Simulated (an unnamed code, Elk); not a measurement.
# Accuracy in the optics of GeSe (model structure)

Aim: to see which settings the spectrum of GeSe (model structure) depends on. The structure is a model built here, which may or may not match a known phase. The cell is first relaxed with the unnamed code.

Method: DFT, PBE, all-electron APW+lo, Dirac cores, scalar-relativistic bands, independent-particle optical response without local fields, in Elk 11.2.3 (patched build).

Report form: the programs' logs are mostly left out.

## Step 1: The starting structure

The cell holds 4 atoms: 2 Se and 2 Ge. Its edges and angles: a = 4.557 Å, b = 3.865 Å, c = 29.484 Å, α = 90.0°, β = 90.0°, γ = 90.0°. All S replaced by Se in a single layer of GeS. Vacuum lies along c. The height across the vacuum is the one that the program set for its solve, not the one typed.

## Step 2: Relaxation

Spectra hang on bond lengths, so the cell is first brought to its minimum.

This step: DFT, PBE, plane-wave PAW, default files, scalar-relativistic, relaxation (unnamed code).

input.yaml reads:

```yaml
crystal:
  lattice:
    - [4.55694, 0.0, 0.0]
    - [0.0, 3.86476, 0.0]
    - [0.0, 0.0, 18.6810398]
  atoms:
    - { symbol: Se, position: [0.13, 0.0, 0.44082604] }
    - { symbol: Se, position: [0.63, 0.5, 0.55917396] }
    - { symbol: Ge, position: [0.0, 0.0, 0.57606381] }
    - { symbol: Ge, position: [0.5, 0.5, 0.42393619] }
  periodic: [true, true, false]
kpoints:
  mp_grid: { grid: [5, 6, 1] }
scf:
  occupations: { method: fermi_dirac, width: 0.05 }
hamiltonian:
  xc: pbe
output:
  forces: true
  stress: true
relax:
  f_tol: 0.02
  max_steps: 50
  cell: {}
```

Run with:

```
$ dft run input.yaml --threads 2 --pin off --max-ram 5120MiB --backend cpu --events-out ev --progress --plain --runs-dir out
```

Elapsed: 59 s, on 2 threads of Arm Neoverse V2, shared host; peak memory 0.68 GiB.

With the open boundary the program solves in a cell lengthened to 29.5 Å along the normal; volumes below are of that cell.

The steps of the relaxation:

```csv
step,energy less that of the first step (eV),largest force component (eV/Å),volume (Å³)
1,0.0000,0.2813,519.25
2,-0.0445,0.0775,521.27
3,-0.0526,0.0744,522.66
4,-0.0612,0.0914,506.28
5,-0.0658,0.0298,509.90
6,-0.0688,0.0200,505.01
7,-0.0703,0.0010,505.72
8,-0.0704,0.0025,503.97
9*,-0.0701,0.0024,503.97
```

Relaxation steps marked * repeat the geometry before them on a plane-wave basis chosen anew for their cell, so energy and pressure can jump there.

The run keeps the 4 symmetry operations that it works with, so distortions that break them were not tested.

```csv
cell as run,before,after,change
a (Å),4.557,4.303,-5.6 %
b (Å),3.865,3.972,+2.8 %
```

The atoms that moved most (Å, along periodic axes as changes of fractional coordinates times the final cell, across vacuum about the mean position):

```csv
atom,dx,dy,dz,length
Ge4,0.083,0.000,0.204,0.220
Ge3,0.083,0.000,-0.204,0.220
Se1,-0.083,0.000,-0.189,0.206
Se2,-0.083,0.000,0.189,0.206
```

The relaxed structure:

```cif
data_structure
_symmetry_space_group_name_H-M 'P 1'
_symmetry_Int_Tables_number 1
_cell_length_a 4.3031
_cell_length_b 3.9723
_cell_length_c 29.4838
_cell_angle_alpha 90.000
_cell_angle_beta 90.000
_cell_angle_gamma 90.000
_cell_volume 503.97
loop_
_atom_site_label
_atom_site_type_symbol
_atom_site_fract_x
_atom_site_fract_y
_atom_site_fract_z
_atom_site_occupancy
Se1 Se 0.11075 0.00000 0.27290 1
Se2 Se 0.61075 0.50000 0.36071 1
Ge3 Ge 0.01925 0.00000 0.35807 1
Ge4 Ge 0.51925 0.50000 0.27554 1
```

The relaxation ends with a largest force component of 0.0024 eV/Å.

## Step 3: Ground state

First the ground state: is it a metal or has it a gap?

This step: DFT, PBE, all-electron APW+lo, Dirac cores, scalar-relativistic bands, ground state (Elk 11.2.3 (patched build)).

The cell differs from the one that the last finished run ended in (c 29.484 → 18.681 Å).

elk.in reads:

```
tasks
  0
  120

xctype
  20

nempty
  11

lorbcnd
  .true.

rgkmax
  7.0

swidth
  0.0018375

maxscl
  100

epsengy
  1e-05

sppath
  './'

avec
  8.1316881752 0.0000000000 0.0000000000
  0.0000000000 7.5065473672 0.0000000000
  0.0000000000 0.0000000000 35.3020489452

atoms
  2
  'Se.in'
  2
  0.1107494455 1.0000000000 0.4307047193   0.000 0.000 0.000
  0.6107494455 0.5000000000 0.5692952807   0.000 0.000 0.000
  'Ge.in'
  2
  0.0192505545 0.0000000000 0.5651276338   0.000 0.000 0.000
  0.5192505545 0.5000000000 0.4348723662   0.000 0.000 0.000

ngridk
  8 8 1

vkloff
  0.5000 0.5000 0.0000
```

Run with:

```
$ OMP_NUM_THREADS=2 elk
```

Read-outs, printed or worked out from the files:

- total energy: -9059 Ha
- Fermi energy: -1.206 eV
- DOS at the Fermi level: 1.99e-6 states/eV/cell
- gap on the k-mesh: 1.494 eV
- direct gap on the mesh: 1.494 eV

There is a gap, 1.49 eV on this mesh (points off the mesh can give less), so no carriers' term is needed.

## Step 4: Independent particles

With the density converged, the vertical transitions are summed over the zone.

This step: DFT, PBE, all-electron APW+lo, Dirac cores, scalar-relativistic bands, independent-particle optical response without local fields (Elk 11.2.3 (patched build)).

Edit elk.in of step 3 so:

```diff
@@ -1,4 +1,7 @@
 tasks
-  0
-  120
+  121
+
+optcomp
+  1 1
+  3 3
 
@@ -17,9 +20,7 @@
 swidth
-  0.0018375
+  0.0073499
 
-maxscl
-  100
-
-epsengy
-  1e-05
+wplot
+  400 100 0
+  0.0 1.10248
```

Run with:

```
$ OMP_NUM_THREADS=2 elk
```

Numbers from this step:

- static polarisability along x: 8.624 Å

Sum at mesh points, not converged in k; values under the direct gap are tails of Lorentzian lines. Table of absorbance of the free sheet, E ∥ x by photon energy; read off at these points:

```csv
photon energy (eV),"absorbance of the free sheet, E ∥ x (%)"
0.00,0
0.50,0.111
1.00,0.753
1.50,5.59
2.00,9.33
2.33,17.4
2.50,17.1
3.00,14.9
3.50,18.2
4.00,10.5
4.50,10.6
5.00,9.15
5.50,7.91
6.00,6.10
6.50,6.05
7.00,6.17
7.50,5.20
8.00,7.82
8.32,9.76
8.50,8.93
9.00,7.50
9.50,5.82
10.00,5.71
10.50,4.65
11.00,5.14
11.50,3.84
12.00,3.73
12.50,3.09
13.00,2.84
13.50,2.32
14.00,2.52
14.50,2.57
15.00,2.42
```

## Step 5: RPA with local fields

Local fields let the induced charge screen the field inside the cell, which as a rule lowers ε, most along directions where the density is uneven.

This step: DFT, PBE, all-electron APW+lo, Dirac cores, scalar-relativistic bands, RPA, optical limit (Elk 11.2.3 (patched build)).

Edit elk.in of step 4 so:

```diff
@@ -1,3 +1,9 @@
 tasks
-  121
+  320
+
+fxctype
+  1
+
+gmaxrf
+  2
```

Run with:

```
$ OMP_NUM_THREADS=2 elk
```

The run was cut off at its time limit.

## Step 6: Scissors of 1 eV

The gap is opened by hand; the transitions move up and the static response falls.

This step: DFT, PBE, all-electron APW+lo, Dirac cores, scalar-relativistic bands, independent-particle optical response without local fields (Elk 11.2.3 (patched build)).

Edit elk.in of step 5 so:

```diff
@@ -1,9 +1,3 @@
 tasks
-  320
-
-fxctype
-  1
-
-gmaxrf
-  2
+  121
 
@@ -31,2 +25,5 @@
   0.0 1.10248
+
+scissor
+  0.036749
```

Run with:

```
$ OMP_NUM_THREADS=2 elk
```

Read-outs, printed or worked out from the files:

- static polarisability along x: 6.291 Å

The absorbance of the free sheet has structure finer than the step of the table below, so its rows give means over 0.5 eV, whole bins alone (the curve runs from 0 to 15.4 eV). Peaks (eV: height): base run 2.33: 17.4, 3.52: 18.6, 8.32: 9.77; scissors of 1 eV 3.30: 23.0, 4.58: 22.7, 9.30: 10.8.

The runs together. Table of absorbance of the free sheet by photon energy; means over each step:

```csv
photon energy (eV),base run (%),scissors of 1 eV (%)
0.5,0.127,0.0355
1.0,0.906,0.159
1.5,4.91,0.496
2.0,10.5,1.83
2.5,17.2,7.93
3.0,15.3,14.8
3.5,16.9,22.3
4.0,11.5,19.4
4.5,10.5,20.6
5.0,9.21,14.0
5.5,7.91,12.5
6.0,6.25,10.9
6.5,6.12,9.25
7.0,6.09,7.24
7.5,5.43,7.03
8.0,7.85,6.93
8.5,8.96,6.13
9.0,7.54,8.77
9.5,6.16,9.92
10.0,5.64,8.32
10.5,4.78,6.78
11.0,5.04,6.19
11.5,3.95,5.22
12.0,3.69,5.48
12.5,3.10,4.30
13.0,2.84,4.00
13.5,2.41,3.36
14.0,2.52,3.07
14.5,2.50,2.60
15.0,2.38,2.71
```

The static polarisability goes from 8.62 to 6.29 Å.

## Step 7: What came out

* static polarisability along x: 8.62 Å

**Reading.** The static polarisability moves in “scissors of 1 eV” (-27 %). On the mesh the gap is 1.49 eV and the least direct gap 1.49 eV. Excitons and phonon-assisted transitions are missing, and so are local fields; PBE gaps are as a rule too small, which pulls the onset down and the polarisability up. The curves end at 15 eV, about where the summed bands run out. In the base run the cell is 18.7 Å high, and the in-plane polarisability is (ε − 1) times that height over 4π; a run in another cell uses its own height. In the base run the sum runs over mesh points 0.20 Å⁻¹ apart with no interpolation, so peaks are partly noise of the mesh and static values carry its error. The mesh is shifted off Γ, so gaps read from it can miss the band edges. Besides steps told in other documents, this task had 4 steps that ran out of time; those not told in a step above aren't shown.

[Machine, clock and banner lines and Python warnings are left out of the logs.]

[Logs are printed without paths, hosts, clocks, repeated set-up lines and the standing remarks that a program may print on its own settings, such as how far it seeks lower states.]

[Hosts, paths, dates, database ids (printed as entryN), source tags and the programs' standing remarks are cut or masked in the printed files.]
